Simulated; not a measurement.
# AlN (P6_3mc): C_N, q = 0, part 2 of 2

How does the lattice of AlN (P6_3mc) respond to C_N at charge 0, and which states lie at the filling edge? The model is a cell of 432 host atoms with 1 N taken out and 1 C put in.

Plane-wave PAW DFT, PBEsol; relaxation and single points of a defect supercell.

So far. Step 3 (Single point on the relaxed structure): The largest moments in the atoms' spheres: C223 0.32, N378 0.05, N219 0.04, N220 0.04, N217 0.04, N170 0.03 μB.

### Step 4. Single point on the relaxed structure

Level of this step: plane-wave PAW DFT, PBEsol; single point of a supercell; PAW set soft_1.

The energy is taken again at one point at (¼, ¼, ¼), on the same structure. This run also reports how far each state near the gap is spread, and the spin density at the nuclei.

The sampling is now one point at (¼, ¼, ¼).

q0_M1.quarter/input.yaml

```yaml
crystal:
  checkpoint: "../q0_M1.relax.run"
  host: checkpoint
basis:
  ecutwfc: 420
  xc_grid: 2
hamiltonian:
  xc: pbesol
  pseudopotentials: { kind: paw, paw: { folder: soft_1 }, xc_functional: pbe }
kpoints:
  mp_grid: { grid: [1, 1, 1], shift: [0.25, 0.25, 0.25] }
magnetization:
  spin_polarized: true
  initial_magnetization: 1
  spin_locking: { lock_magnetization: hard }
scf:
  occupations: { method: fixed }
  max_iter: 60
output:
  forces: true
  charged_corrections:
    epsilon: [4.5, 4.5, 4.73]
    static_epsilon: [8.2, 8.2, 9.74]
    defect_position: [0.507939, 0.452383, 0.5]
  eigenvalues: true
  eigenstates: { localisation: true }
  efg: {}
checkpoint:
  read: "../q0_M1.relax.run"
  write: "../q0_M1.quarter.run"
  compress: false
  write_wavefunctions: false
  write_every: 100000
```

Started as:

```sh
$ dft run input.yaml --threads 32 --pin off --max-ram 84787MiB --backend cuda --events-out ev --progress --plain --runs-dir out --max-vram 78GiB
```

Numbers of over 12 decimals in the logs are rounded to 6 here.

The program printed:

```text
[...]
GPU FFT provider: cuFFT
GPU libraries: cuBLAS 13.8.1, cuFFT 12.4.0, cuSOLVER 12.3.2
[...]
Crystal: 432 atoms, lattice volume = 4518.892 Å³
Basis set: ecut = 420 eV, 88357 PW (Γ), exchange–correlation on 300×300×240 points (8 copies of the dense FFT grid, shifted against one another)
Bands: 1296, of which v1, the nominal top of the filled ones, is band 864 counted from 1 (863 counted from 0)
Symmetry: 1 space group operations
[...]
k-points: 1
[...]
GPU buffer pool allocated for 2700000 grid points (all kernels)
[...]
iter 1 solved again at ethr=3.96e-8 eV; its pass at ethr=3.10e-3 eV (dr2=6.85e-4 eV) is discarded
[...]
SCF iter   6: F=-195551.122363 eV  HF=-195551.122363 eV  |Δ(HF+E_count)|=   5.58e-8  Δρ=1.71e-7 (↑1.59e-7 ↓1.71e-7)  dr2=4.52e-9  dr2_m=8.71e-11  M=1.000 μB ∫|m|=1.103 μB  Hψ=4978
SCF 1 converged in 6 iterations: F = -195551.122363 eV  dr2 = 4.52e-9
[...]
SCF converged after 6 iterations
[...]
Magnetization: 1.0000 μB (864.0000 up, 863.0000 down)
Absolute magnetization: 1.1054 μB (∫|ρ↑−ρ↓|, with the PAW one-centre terms)
[...]
Per-site moments (μB) at R_I (Å): [(-4.268723463298816e-6, 0.779987), (-7.518683101290401e-6, 0.779925), (-1.7984359384616981e-6, 0.779852), [... 6 left out ...]
Free energy (F): -195551.122363 eV
[...]
Internal energy: -195551.122363 eV  (E = F + TS)
E sigma→0 (E₀):  -195551.122363 eV
Fermi energy:    7.333148 (↑ 7.169251, ↓ 7.333148) eV
[...]
--- Forces (eV/Å), atoms counted from 1 ---
  atom   1  Al     0.00478531    -0.00141396     0.00062456
  atom   2  Al    -0.00324234     0.00283692    -0.00007108
  [... 4 atoms left out ...]
  [... 426 more lines of this table ...]
  max |Σ_I F_I| component: 1.12e-5 eV/Å
--- PAW observables at the nuclei: V_zz in 10²¹ V/m², potentials from the cell's mean, atoms counted from 1 ---
  [...]
--- Band table (eV) ---
[...]
```

It took 32 s on 1 × NVIDIA GB200 with 32 threads of Arm Neoverse V2, shared host; peak memory 6.4 GiB; 10 min of CPU time.

In the SCF lines HF is the Harris–Foulkes energy and dr2 the Hartree energy of the density residual, in eV; the loop may stop once dr2 is under the threshold and the program's other checks hold. Hψ counts applications of the Hamiltonian.

Under PBEsol at one point at (¼, ¼, ¼) the largest force component on this structure is 0.01 eV/Å.

States next to the filling edge at the first k-point, on the run's own zero (eigenstates.tsv). The participation number counts the atoms that a state is spread over, of 432; bands count from 0.

| spin | band | energy (eV) | occupation | participation | largest share on | share |
| --- | --- | --- | --- | --- | --- | --- |
| down | 857 | 6.831 | 1.00 | 179.7 | N318 | 0.01 |
| down | 858 | 6.857 | 1.00 | 205.3 | N16 | 0.01 |
| down | 859 | 6.897 | 1.00 | 193.0 | N126 | 0.01 |
| down | 860 | 6.906 | 1.00 | 215.9 | N313 | 0.01 |
| down | 861 | 7.314 | 1.00 | 5.2 | C223 | 0.42 |
| down | 862 | 7.333 | 1.00 | 5.4 | C223 | 0.41 |
| down | 863 | 7.750 | 0.00 | 4.8 | C223 | 0.43 |
| down | 864 | 11.668 | 0.00 | 317.6 | N64 | 0.00 |
| down | 865 | 11.680 | 0.00 | 316.4 | N174 | 0.01 |
| down | 866 | 12.114 | 0.00 | 302.0 | Al17 | 0.01 |
| down | 867 | 12.117 | 0.00 | 316.8 | Al56 | 0.01 |
| up | 858 | 6.856 | 1.00 | 205.4 | N16 | 0.01 |
| up | 859 | 6.885 | 1.00 | 174.3 | N126 | 0.02 |
| up | 860 | 6.903 | 1.00 | 216.8 | C223 | 0.01 |
| up | 861 | 7.054 | 1.00 | 12.7 | C223 | 0.25 |
| up | 862 | 7.147 | 1.00 | 6.0 | C223 | 0.38 |
| up | 863 | 7.169 | 1.00 | 6.3 | C223 | 0.37 |
| up | 864 | 11.668 | 0.00 | 317.8 | N64 | 0.00 |
| up | 865 | 11.677 | 0.00 | 316.4 | N174 | 0.01 |
| up | 866 | 12.113 | 0.00 | 294.4 | Al17 | 0.01 |
| up | 867 | 12.117 | 0.00 | 315.0 | Al56 | 0.01 |
| up | 868 | 12.125 | 0.00 | 320.0 | Al248 | 0.01 |

Under PBEsol at one point at (¼, ¼, ¼), the highest filled state is spin down, spread over 5 of 432 atoms, and the lowest empty one, 0.42 eV above it, is spin down, spread over 5 of 432 atoms.

The largest moments in the atoms' spheres: C223 0.32, N378 0.04, N219 0.04, N220 0.04, N217 0.04, N170 0.03 μB.

Contact couplings A = (2/3) μ0 ge μB gN μN ρs / (2S h), for each element's most abundant magnetic isotope:

| atom | isotope | distance from the centre (Å) | contact spin density (e/Å³) | A (MHz) |
| --- | --- | --- | --- | --- |
| Al213 | 27Al | 1.94 | 0.334 | 57.7 |
| Al210 | 27Al | 1.96 | -0.121 | -21.0 |
| C223 | 13C | 0.09 | 0.116 | 19.4 |
| Al209 | 27Al | 1.96 | -0.111 | -19.2 |
| Al228 | 27Al | 1.96 | -0.109 | -18.8 |
| Al216 | 27Al | 3.04 | 0.0487 | 8.4 |
| Al67 | 27Al | 4.75 | 0.0189 | 3.3 |
| N378 | 14N | 3.09 | 0.0659 | 3.2 |
| N219 | 14N | 3.09 | 0.0640 | 3.1 |
| Al20 | 27Al | 4.76 | 0.0168 | 2.9 |

### Step 5. Results

| Item | Value |
| --- | --- |
| charge | 0 |
| total moment | 1.00 μB, locked in the input |
| energy gained in the first finished relaxation of this state as set up | 7.46 eV, from the randomly displaced start |
| largest displacement from the ideal sites | 0.09 Å |
| neighbours of C223 | Al 1.93, Al 1.93, Al 1.93, Al 2.03, Al 2.95, N 3.02, N 3.02, N 3.02 Å |
| move of C223 off its site | 0.09 Å |
| largest moment in an atom's sphere | 0.32 μB on C223, 0.1 Å from the centre |
| highest filled state at the first k-point | spin down, spread over 5 of 432 atoms |
| lowest empty state at the first k-point | 0.42 eV above it, spin down, spread over 5 of 432 atoms |
| largest moment in an atom's sphere | 0.32 μB on C223, 0.1 Å from the centre |
| largest contact hyperfine coupling | 58 MHz (27Al, Al213) |

In words: At charge 0 the cell relaxes by 7.46 eV from its start (a figure that depends in part on that start) in its first finished relaxation; after the last one (PBEsol) atoms stand up to 0.09 Å from the ideal sites; at the first k-point the highest filled state is spread over 5 of 432 atoms and the lowest empty one lies 0.42 eV above it. place-levels (PBEsol) holds charge 0 at 1 μB, and puts (0/−1) at 0.90 eV above the valence top, with a gap of 4.10 eV. The energy fell by 7.458 eV from the randomly displaced start; against the sites as typed, C223 ends farthest off, by 0.09 Å. Limits: one k-point off the zone centre stands for the whole zone; PBEsol makes the gap too small and tends to spread out bound carriers.

[Logs are printed without paths, hosts, clocks, repeated set-up lines and the standing remarks that a program may print on its own settings, such as how far it seeks lower states.]

[Hosts, paths, dates, database ids (printed as entryN), source tags and the programs' standing remarks are cut or masked in the printed files.]

[A defect's name tells the site on which it was built; relaxed atoms can leave that site.]

[For some hosts the program warned that the k-mesh of the response run may be too coarse for force constants and the static dielectric constant; such warnings are not shown here.]
